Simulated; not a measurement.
# BP (F-43m): modes against biaxial strain in the (001) plane, part 2 of 3

Aim: how do the optical modes of BP (F-43m) shift and split under this strain?

DFT PBE, scalar-relativistic, plane waves, PAW; PAW set soft_1.

So far. Step 3 (Tight relaxation): The forces vanish by symmetry and the pressure is 0.008 GPa, within the tolerances set. The cell now holds 11.76 Å³/atom.

**4. Zone-centre response at rest**

The modes at rest are the reference of the series, and the response to a field gives the dielectric tensor and the Born charges.

The input, input.yaml:

```yaml
crystal:
  lattice:
    - [0.0, 2.2741054671, 2.2741054671]
    - [2.2741054671, 0.0, 2.2741054671]
    - [2.2741054671, 2.2741054671, 0.0]
  atoms:
    - { symbol: B, position: [0.0, 0.0, 0.0] }
    - { symbol: P, position: [0.75, 0.75, 0.75] }
kpoints:
  mp_grid: { grid: [12, 12, 12] }
hamiltonian:
  xc: pbe
  pseudopotentials: { kind: paw, paw: { folder: soft_1 } }
scf:
  occupations: { method: fixed }
output:
  eigenvalues: true
phonons:
  method: dfpt
  dielectric: true
  rigid_motions: translations
```

Run with:

```bash
$ dft run input.yaml --threads 4 --pin off --max-ram 10240MiB --backend cpu --events-out ev --progress --plain --runs-dir out
```

Numbers of over 12 decimals in the logs are rounded to 6 here.

The log of the run:

```text
[...]
Crystal: 2 atoms, lattice volume = 23.521 Å³
Basis set: ecut = 420 eV, 459 PW (Γ), exchange–correlation on 48×48×48 points (8 copies of the dense FFT grid, shifted against one another)
Bands: 8, of which v1, the nominal top of the filled ones, is band 4 counted from 1 (3 counted from 0)
Symmetry: 24 space group operations
k-points: 280 of 1728 (irreducible under 4 space group operations, time reversal used)
[...]
SCF iter   1: F=—  HF=-913.143493 eV  |F-HF|=—  |Δ(HF+E_count)|=         —  Δρ=9.03e-2  dr2=2.16e0  ethr=3.10e-3  ⟨swp⟩=5.0  Hψ=16270  notcnv=0  defer=531
[...]
SCF iter   8: F=-912.448315 eV  HF=-912.448315 eV  |F-HF|=2.27e-13  |Δ(HF+E_count)|=  1.80e-10  Δρ=5.53e-8  dr2=6.76e-13  ethr=1.25e-12  ⟨swp⟩=9.4  Hψ=16542  notcnv=0
SCF 1 converged in 8 iterations: F = -912.448315 eV  dr2 = 6.76e-13
[...]
NSCF: frozen V_eff on 1 k-points
DFPT response loops at Γ: preconditioner auto → none (the input reference at scf.mixing.eps_inf says where Resta's filter doesn't serve); β = 0.50; Broyden in place of MSR1
── the response to a field inside a basis, on 12×12×12 k-points: an SCF that follows is theirs, and a resumed run solves both again ──
Bands: 5, of which v1, the nominal top of the filled ones, is band 4 counted from 1 (3 counted from 0)
k-points: 182 of 1728 (irreducible under 6 space group operations, time reversal used)
[...]
Eigensolver: Dense (182 Hₖ)
SCF iter   1: F=—  HF=-912.448326 eV  |F-HF|=—  |Δ(HF+E_count)|=         —  Δρ=9.91e-5  dr2=3.01e-7  ethr=1.00e-1
[...]
SCF iter   2: F=-912.448328 eV  HF=-912.448327 eV  |F-HF|=3.53e-7  |Δ(HF+E_count)|=   1.02e-6  Δρ=5.09e-5  dr2=8.19e-8  ethr=3.77e-9
SCF 1 converged in 2 iterations: F = -912.448328 eV  dr2 = 8.19e-8
[...]
SCF converged after 8 iterations
Free energy (F): -912.448315 eV
[...]
Internal energy: -912.448315 eV  (E = F + TS)
E sigma→0 (E₀):  -912.448315 eV
Fermi energy:    9.151895 eV
[...]
--- Band table (eV; the first three rows and the last of 280) ---
[...]
--- Phonons (Γ-DFPT): 2 representative perturbations + reference, on 280 of 1728 k-points (Σ response iterations 6) ---
  k mesh reduced under 4 symmetry operations, with k and −k counted as one. Each operation leaves every solved perturbation unchanged. A smaller set is not considered because the run solves the response to a homogeneous field
  ASR residual: 3.014e-5 → 0.000e0 eV/Å²; symmetrization residual: 1.598e-7 eV/Å²
  ASR residual per site (eV/Å²): 3.01e-5 1.63e-5
  Γ frequencies (cm⁻¹): 0.00 0.00 0.00 799.59 799.59 799.59
  ε∞ (high-frequency dielectric tensor):
        9.157483     0.000000     0.000000
        0.000000     9.157483     0.000000
        0.000000     0.000000     9.157483
  ε⁰ (static dielectric tensor: ions relaxed, cell fixed):
        9.256819     0.000000     0.000000
        0.000000     9.256819     0.000000
        0.000000     0.000000     9.256819
  ε⁰ − ε∞ (ionic part):
        0.099337    -0.000000     0.000000
       -0.000000     0.099337    -0.000000
        0.000000    -0.000000     0.099337
  softest optical mode at Γ: 799.59 cm⁻¹; the repairs (sum rule, projections) moved no ω² at Γ by more than (0.88 cm⁻¹)²
  Born effective charges Z* (e; rows j = field, columns β = displacement):
    site 0:
        -0.49323    0.00000   -0.00000
         0.00000   -0.49323   -0.00000
         0.00000    0.00000   -0.49323
    site 1:
         0.49323   -0.00000    0.00000
        -0.00000    0.49323    0.00000
        -0.00000   -0.00000    0.49323
  Z* charge neutrality: 7.401e-5 e pre-enforcement
  solved inside a basis spanned on kpoints, on 12×12×12 k-points, its susceptibility summed on 16×16×16: ε∞ is read to err by 2.6e-2, Z* by 5.4e-3 e (field_mesh: kpoints solves on kpoints); Z* is corrected for what the basis lacks
  optical modes at Γ without the LO–TO term, one row a degenerate level:
      ω (cm⁻¹)  modes    IR ((D/Å)²/amu)
        799.59      3             2.1012
  optical modes at Γ + LO–TO along q̂ = [1.0000, 0.0000, 0.0000]:
      ω (cm⁻¹)  modes    IR ((D/Å)²/amu)
        799.59      2             1.4008
        803.91      1             0.7004
  optical modes at Γ + LO–TO along q̂ = [0.0000, 1.0000, 0.0000]:
      ω (cm⁻¹)  modes    IR ((D/Å)²/amu)
        799.59      2             1.4008
        803.91      1             0.7004
  optical modes at Γ + LO–TO along q̂ = [0.0000, 0.0000, 1.0000]:
      ω (cm⁻¹)  modes    IR ((D/Å)²/amu)
        799.59      2             1.4008
        803.91      1             0.7004
```

It took 9.9 s on 4 threads of Arm Neoverse V2, shared host; peak memory 0.52 GiB; 36 s of CPU time.

This step gave:

| Property | Result |
| --- | --- |
| sum-rule residual before enforcement | 3.01e-5 eV/Å² |
| miss of the charge sum rule | 7.40e-5 e |
| estimated error of the dielectric tensor | 0.02581 |
| estimated error of the Born charges | 0.005442 e |
| point group | -43m |
| highest optical mode at the zone centre (no LO-TO term) | 799.6 cm⁻¹ |
| lowest optical zone-centre mode | 799.6 cm⁻¹ |
| mean high-frequency dielectric constant | 9.158 |
| largest Born charge (third of the trace) | -0.4932 e |
| mean static dielectric constant | 9.257 |
| top of the zone-centre spectrum with the field | 803.9 cm⁻¹ |

Without the LO-TO term. Patterns of degenerate modes are one choice out of their space. The modes at Γ (shares of kinetic energy by element, %):

| mode | frequency (cm⁻¹) | symmetry | B % | P % |
| --- | --- | --- | --- | --- |
| 1 | 0.0 | acoustic | 26 | 74 |
| 2 | 0.0 | acoustic | 26 | 74 |
| 3 | 0.0 | acoustic | 26 | 74 |
| 4 | 799.6 | T2 | 74 | 26 |
| 5 | 799.6 | T2 | 74 | 26 |
| 6 | 799.6 | T2 | 74 | 26 |

Displacements in mode 5 (799.6 cm⁻¹), the largest set to 1:
```
B1   1.00  0.00  0.00
P2  -0.35  0.00  0.00
```

Optical modes at the zone centre, without and with the macroscopic field of the longitudinal modes; each column is sorted by frequency, so a row need not hold one and the same mode. Modes with and without the field, by row:

| rank among optical modes | no field (cm⁻¹) | q along (1, 0, 0) (cm⁻¹) |
| --- | --- | --- |
| 1 | 799.6 | 799.6 |
| 2 | 799.6 | 799.6 |
| 3 | 799.6 | 803.9 |

Born charge (rows field, columns displacement) (e), principal values of the symmetric part by kind of site:

```
atom  atoms with these values      low   middle     high     mean
  B1                        1  -0.4932  -0.4932  -0.4932  -0.4932
  P2                        1   0.4932   0.4932   0.4932   0.4932
```

In full for P2:

```
0.4932 0.0000 0.0000
0.0000 0.4932 0.0000
0.0000 0.0000 0.4932
```

High-frequency dielectric tensor:

```
9.16 0.00 0.00
0.00 9.16 0.00
0.00 0.00 9.16
```

Static dielectric tensor (ions relaxed, fixed cell):

```
9.26 0.00 0.00
0.00 9.26 0.00
0.00 0.00 9.26
```

Transverse modes. Infrared lines, with heights relative to the strongest:

| position (cm⁻¹) | label | relative intensity |
| --- | --- | --- |
| 800 | T2 | 100 |

Before it was imposed, the acoustic sum rule was missed by 3.0e-5 eV/Å² and the charge sum rule by 7.4e-5 e. Small misses are needed for a sound result but don't prove that mesh and cutoff are converged. The lowest optical mode is real, 800 cm⁻¹.

**5. Relaxation of a member: biaxial strain of +4 % in the (001) plane**

The cell takes a biaxial strain of +4 % in the (001) plane. The strained lengths are held, while the rest of the cell and the atoms relax.

The input, input.yaml:

```yaml
crystal:
  lattice:
    - [0.0, 2.3650696859, 2.2447598232]
    - [2.3650696859, 0.0, 2.2447598232]
    - [2.3650696859, 2.3650696859, 0.0]
  atoms:
    - { symbol: B, position: [0.0, 0.0, 0.0] }
    - { symbol: P, position: [0.75, 0.75, 0.75] }
  conventional_axes: [[-1, 1, 1], [1, -1, 1], [1, 1, -1]]
kpoints:
  mp_grid: { grid: [12, 12, 12] }
hamiltonian:
  xc: pbe
  pseudopotentials: { kind: paw, paw: { folder: soft_1 } }
scf:
  occupations: { method: gaussian, width: 0.02 }
output:
  forces: true
  stress: true
  eigenvalues: true
relax:
  adjacent_minimum: "off"
  f_tol: 0.001
  max_steps: 60
  cell: { stress_tol: 0.01, fix: [a, b, gamma] }
```

The log of the run:

```text
[...]
Crystal: 2 atoms, lattice volume = 25.112 Å³
Basis set: ecut = 420 eV, 515 PW (Γ), exchange–correlation on 48×48×48 points (8 copies of the dense FFT grid, shifted against one another)
Bands: 8, of which v1, the nominal top of the filled ones, is band 4 counted from 1 (3 counted from 0)
Symmetry: 8 space group operations
[...]
k-points: 163 of 1728 (time reversal used)
[...]
P = ⅓ Tr σ = -8.8167 GPa (-88.167 kbar)
--- Band table (eV; the first three rows and the last of 163) ---
[...]
--- Relaxed structure (3 steps of the walk, 3 accepted, 1 SCFs on fresh bases) ---
[...]
cell:  # Å, volume = 25.0023 Å³
    - [0, 2.3650696859, 2.234922]
    - [2.3650696859, 0, 2.234922]
    - [2.3650696859, 2.3650696859, 0]
  atoms:
    - { symbol: B, position: [0, 0, 0] }
    - { symbol: P, position: [0.75, 0.75, 0.75] }
[key lines of the parts left out:]
SCF converged after 6 iterations
Free energy (F): -912.365695 eV
Fermi energy:    8.947727 eV
```

The job ended after 4.3 s (4 threads; peak memory 0.34 GiB).

Step by step:

| step | energy less that of the first step (eV) | largest force component (eV/Å) | pressure (GPa) | volume (Å³) |
| --- | --- | --- | --- | --- |
| 1 | 0.0000 | 0.0000 | -9.36 | 25.11 |
| 2 | -0.0005 | 0.0000 | -8.86 | 25.01 |
| 3 | -0.0005 | 0.0000 | -8.81 | 25.00 |
| 4* | -0.0004 | 0.0000 | -8.82 | 25.00 |

Relaxation steps marked * repeat the geometry before them on a plane-wave basis chosen anew for their cell, so energy and pressure can jump there.

Forces are held to the 8 operations that the run works with; a distortion that breaks them can't arise in this run.

```csv
"conventional cell, symmetrised",before,after,change
a (Å),3.345,3.345,+0.0 %
b (Å),3.345,3.345,+0.0 %
c (Å),4.490,4.470,-0.4 %
volume (Å³/atom),12.56,12.50,-0.4 %
```

The relaxed structure:

```xyz
2
Lattice="0.0000 2.3651 2.2349 2.3651 0.0000 2.2349 2.3651 2.3651 0.0000" Properties=species:S:1:pos:R:3 pbc="T T T"
B     0.0000    0.0000    0.0000
P     3.5476    3.5476    3.3524
```

Numbers from this step:

```
pressure          : -8.817 GPa
gap on the k-mesh : 0.5317 eV
volume per atom   : 12.50 Å³
```

The forces vanish by symmetry.

**6. Modes of this member: biaxial strain of +4 % in the (001) plane**

The zone-centre modes follow for biaxial strain of +4 % in the (001) plane, with the response to a field.

input.yaml, the sections that differ from step 5:

```yaml
crystal:
  lattice:
    - [0.0, 2.3650696859, 2.2349221554]
    - [2.3650696859, 0.0, 2.2349221554]
    - [2.3650696859, 2.3650696859, 0.0]
  atoms:
    - { symbol: B, position: [0.0, 0.0, 0.0] }
    - { symbol: P, position: [0.75, 0.75, 0.75] }
scf:
  occupations: { method: fixed }
output:
  eigenvalues: true
phonons:
  method: dfpt
  dielectric: true
  rigid_motions: translations
# kpoints, hamiltonian: as in step 5
# relax: removed
```

The log of the run:

```text
[...]
Crystal: 2 atoms, lattice volume = 25.002 Å³
Basis set: ecut = 420 eV, 515 PW (Γ), exchange–correlation on 48×48×48 points (8 copies of the dense FFT grid, shifted against one another)
Bands: 8, of which v1, the nominal top of the filled ones, is band 4 counted from 1 (3 counted from 0)
Symmetry: 8 space group operations
k-points: 868 of 1728 (irreducible under 1 space group operation, time reversal used)
[...]
SCF iter   1: F=—  HF=-912.939294 eV  |F-HF|=—  |Δ(HF+E_count)|=         —  Δρ=8.11e-2  dr2=1.86e0  ethr=3.10e-3  ⟨swp⟩=5.1  Hψ=50467  notcnv=0  defer=1699
[...]
SCF iter   8: F=-912.365695 eV  HF=-912.365695 eV  |F-HF|=1.82e-12  |Δ(HF+E_count)|=  2.90e-10  Δρ=1.17e-7  dr2=4.03e-12  ethr=1.25e-12  ⟨swp⟩=9.8  Hψ=52683  notcnv=0
SCF 1 converged in 8 iterations: F = -912.365695 eV  dr2 = 4.03e-12
[...]
Bands: 5, of which v1, the nominal top of the filled ones, is band 4 counted from 1 (3 counted from 0)
k-points: 468 of 1728 (irreducible under 2 space group operations, time reversal used)
[...]
Eigensolver: Dense (468 Hₖ)
SCF iter   1: F=—  HF=-912.365727 eV  |F-HF|=—  |Δ(HF+E_count)|=         —  Δρ=9.50e-5  dr2=2.84e-7  ethr=1.00e-1
[...]
SCF iter   2: F=-912.365729 eV  HF=-912.365729 eV  |F-HF|=3.76e-7  |Δ(HF+E_count)|=   1.09e-6  Δρ=4.87e-5  dr2=7.79e-8  ethr=3.55e-9
SCF 1 converged in 2 iterations: F = -912.365729 eV  dr2 = 7.79e-8
[...]
SCF converged after 8 iterations
Free energy (F): -912.365695 eV
[...]
Internal energy: -912.365695 eV  (E = F + TS)
E sigma→0 (E₀):  -912.365695 eV
Fermi energy:    8.682154 eV
[...]
--- Band table (eV; the first three rows and the last of 868) ---
[...]
k mesh reduced under 1 symmetry operation, with k and −k counted as one. Each operation leaves every solved perturbation unchanged. A smaller set is not considered because the run solves the response to a homogeneous field
  ASR residual: 7.937e-5 → 0.000e0 eV/Å²; symmetrization residual: 3.996e-7 eV/Å²
  ASR residual per site (eV/Å²): 7.94e-5 4.63e-5
  Γ frequencies (cm⁻¹): 0.00 0.00 0.00 744.31 744.31 756.04
  ε∞ (high-frequency dielectric tensor):
        9.575151    -0.000000     0.000000
       -0.000000     9.575151     0.000000
        0.000000     0.000000     8.702020
  ε⁰ (static dielectric tensor: ions relaxed, cell fixed):
        9.604946    -0.000000    -0.000000
       -0.000000     9.604946     0.000000
       -0.000000     0.000000     8.752415
  ε⁰ − ε∞ (ionic part):
        0.029794    -0.000000    -0.000000
       -0.000000     0.029794     0.000000
       -0.000000     0.000000     0.050395
[...]
Born effective charges Z* (e; rows j = field, columns β = displacement):
    site 0:
        -0.25924    0.00000    0.00000
         0.00000   -0.25924   -0.00000
        -0.00000   -0.00000   -0.34247
    site 1:
         0.25924    0.00000   -0.00000
        -0.00000    0.25924    0.00000
         0.00000    0.00000    0.34247
  Z* charge neutrality: 8.077e-5 e pre-enforcement
[...]
optical modes at Γ without the LO–TO term, one row a degenerate level:
      ω (cm⁻¹)  modes    IR ((D/Å)²/amu)
        744.31      2             0.3870
        756.04      1             0.3377
  optical modes at Γ + LO–TO along q̂ = [1.0000, 0.0000, 0.0000]:
      ω (cm⁻¹)  modes    IR ((D/Å)²/amu)
        744.31      1             0.1935
        745.47      1             0.1935
        756.04      1             0.3377
  optical modes at Γ + LO–TO along q̂ = [0.0000, 1.0000, 0.0000]:
      ω (cm⁻¹)  modes    IR ((D/Å)²/amu)
        744.31      1             0.1935
        745.47      1             0.1935
        756.04      1             0.3377
  optical modes at Γ + LO–TO along q̂ = [0.0000, 0.0000, 1.0000]:
      ω (cm⁻¹)  modes    IR ((D/Å)²/amu)
        744.31      2             0.3870
        758.22      1             0.3377
```

Elapsed: 32 s, on 4 threads; peak memory 1 GiB; 2 min of CPU time.

Numbers from this step:

```yaml
sum_rule_residual_before_enforcement: 7.94e-5 eV/Å²
miss_of_the_charge_sum_rule: 8.08e-5 e
estimated_error_of_the_dielectric_tensor: 0.02661
estimated_error_of_the_born_charges: 0.005436 e
point_group: -42m
highest_optical_mode_at_the_zone_centre_no_lo_to_term: 756.0 cm⁻¹
lowest_optical_zone_centre_mode: 744.3 cm⁻¹
mean_high_frequency_dielectric_constant: 9.284
largest_born_charge_third_of_the_trace: -0.2870 e
mean_static_dielectric_constant: 9.321
top_of_the_zone_centre_spectrum_with_the_field: 758.2 cm⁻¹
```

Without the LO-TO term. Patterns of degenerate modes are one choice out of their space. Modes at Γ, with each element's share of the kinetic energy:

```csv
mode,frequency (cm⁻¹),symmetry,B %,P %
1,0.0,acoustic,26,74
2,0.0,acoustic,26,74
3,0.0,acoustic,26,74
4,744.3,E,74,26
5,744.3,E,74,26
6,756.0,B2,74,26
```

Transverse modes. Infrared lines, with heights relative to the strongest:

| position (cm⁻¹) | label | relative intensity |
| --- | --- | --- |
| 744 | E | 100 |
| 756 | B2 | 87 |

Without the LO-TO term the lowest optical mode is real, 744 cm⁻¹, and the highest lies at 756.0 cm⁻¹.

**7. A member of the series: biaxial strain of -4 % in the (001) plane**

The cell takes a biaxial strain of -4 % in the (001) plane. The strained lengths are held, while the rest of the cell and the atoms relax.

The input, input.yaml:

```yaml
crystal:
  lattice:
    - [0.0, 2.1831412483, 2.3037280265]
    - [2.1831412483, 0.0, 2.3037280265]
    - [2.1831412483, 2.1831412483, 0.0]
  atoms:
    - { symbol: B, position: [0.0, 0.0, 0.0] }
    - { symbol: P, position: [0.75, 0.75, 0.75] }
  conventional_axes: [[-1, 1, 1], [1, -1, 1], [1, 1, -1]]
kpoints:
  mp_grid: { grid: [12, 12, 12] }
hamiltonian:
  xc: pbe
  pseudopotentials: { kind: paw, paw: { folder: soft_1 } }
scf:
  occupations: { method: gaussian, width: 0.02 }
output:
  forces: true
  stress: true
  eigenvalues: true
relax:
  adjacent_minimum: "off"
  f_tol: 0.001
  max_steps: 60
  cell: { stress_tol: 0.01, fix: [a, b, gamma] }
```

The log of the run:

```text
[...]
Crystal: 2 atoms, lattice volume = 21.960 Å³
Basis set: ecut = 420 eV, 427 PW (Γ), exchange–correlation on 48×48×48 points (8 copies of the dense FFT grid, shifted against one another)
Bands: 8, of which v1, the nominal top of the filled ones, is band 4 counted from 1 (3 counted from 0)
Symmetry: 8 space group operations
[...]
k-points: 163 of 1728 (time reversal used)
[...]
P = ⅓ Tr σ = 11.7195 GPa (117.195 kbar)
--- Band table (eV; the first three rows and the last of 163) ---
[...]
--- Relaxed structure (4 steps of the walk, 4 accepted, 2 SCFs on fresh bases) ---
[...]
cell:  # Å, volume = 22.0543 Å³
    - [0, 2.1831412483, 2.313666]
    - [2.1831412483, 0, 2.313666]
    - [2.1831412483, 2.1831412483, 0]
  atoms:
    - { symbol: B, position: [0, 0, 0] }
    - { symbol: P, position: [0.750000, 0.750000, 0.750000] }
[key lines of the parts left out:]
SCF converged after 5 iterations
Free energy (F): -912.351293 eV
Fermi energy:    10.616182 eV
```

Run time: 5.1 s. Hardware: 4 threads; peak memory 0.33 GiB; 19 s of CPU time.

Relaxation path:

```csv
step,energy less that of the first step (eV),largest force component (eV/Å),pressure (GPa),volume (Å³)
1,0.0000,0.0000,12.62,21.96
2,-0.0005,0.0000,11.92,22.03
3,-0.0005,0.0000,11.72,22.05
4*,-0.0005,0.0000,11.72,22.05
5,-0.0005,0.0000,11.72,22.05
6*,-0.0005,0.0000,11.72,22.05
```

Relaxation steps marked * repeat the geometry before them on a plane-wave basis chosen anew for their cell, so energy and pressure can jump there.

Forces are held to the 8 operations that the run works with; a distortion that breaks them can't arise in this run.

```
conventional cell, symmetrised  before  after  change
                         a (Å)   3.087  3.087  -0.0 %
                         b (Å)   3.087  3.087  -0.0 %
                         c (Å)   4.607  4.627  +0.4 %
              volume (Å³/atom)   10.98  11.03  +0.4 %
```

Final coordinates:

```
B P
1.0
     0.00000    2.18314    2.31367
     2.18314    0.00000    2.31367
     2.18314    2.18314    0.00000
B P
1 1
Direct
  0.00000 0.00000 0.00000
  0.75000 0.75000 0.75000
```

Numbers from this step:

```yaml
pressure: 11.72 GPa
gap_on_the_k_mesh: 0.7072 eV
volume_per_atom: 11.03 Å³
```

The forces vanish by symmetry.

[end of part 2 of 3]

[Logs are printed without paths, hosts, clocks, repeated set-up lines and the standing remarks that a program may print on its own settings, such as how far it seeks lower states.]

[Hosts, paths, dates, database ids (printed as entryN), source tags and the programs' standing remarks are cut or masked in the printed files.]
